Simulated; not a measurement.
SrCl2, space group Fm-3m: Im ε against photon energy.

Level of theory: DFT, PBE, plane-wave PAW, default files, scalar-relativistic, independent-particle optical response without local fields. Settings: response mesh 8×8×8, line width 0.15 eV, cutoff 420 eV, fixed occupations. Excitons and phonon-assisted transitions are missing, and so are local fields; PBE gaps are as a rule too small, which pulls the onset down and ε∞ up.

The Im ε, any direction has structure finer than the step of the table below, so its rows give means over 0.5 eV, whole bins alone (the curve runs from 0 to 22 eV). Peaks (eV: height): 7.60: 8.86, 9.55: 4.94, 21.25: 2.26.

The Im ε, any direction by photon energy; means over each step:

photon energy (eV), Im ε, any direction and a bar:
```
      5.0       0.00 
      5.5       0.03 
      6.0       0.50 ##
      6.5       1.60 ######
      7.0       3.00 ############
      7.5       7.67 ##############################
      8.0       6.45 #########################
      8.5       4.69 ##################
      9.0       3.09 ############
      9.5       4.42 #################
     10.0       3.02 ############
     10.5       1.74 #######
     11.0       1.86 #######
     11.5       2.55 ##########
     12.0       2.32 #########
     12.5       2.57 ##########
     13.0       2.22 #########
     13.5       1.72 #######
     14.0       1.89 #######
     14.5       1.86 #######
     15.0       1.83 #######
     15.5       1.32 #####
     16.0       1.08 ####
     16.5       0.71 ###
     17.0       0.59 ##
     17.5       0.66 ###
     18.0       0.49 ##
     18.5       0.41 ##
     19.0       0.44 ##
     19.5       0.41 ##
     20.0       0.41 ##
     20.5       0.42 ##
     21.0       1.38 #####
     21.5       1.78 #######
```

What are the main numbers here, and why do they look so?

Light drives vertical transitions, so the absorption sets in only above the least direct gap, 5.51 eV, apart from the broadening. The most distinct maxima of the Im ε, any direction lie at 7.60, 9.55 and 21.25 eV, the highest at 7.6 eV. It passes 3 % of its top at 5.85 eV.

Measured cost: 2.6 s on 4 threads of AMD EPYC 9R45 (Zen 5), shared host (SCF and optical response, PBE, SrCl2, 3 atoms, k-mesh 6×6×6, cutoff 420 eV, dense mesh 8×8×8).

[Logs are printed without paths, hosts, clocks, repeated set-up lines and the standing remarks that a program may print on its own settings, such as how far it seeks lower states.]

[Hosts, paths, dates, database ids (printed as entryN), source tags and the programs' standing remarks are cut or masked in the printed files.]
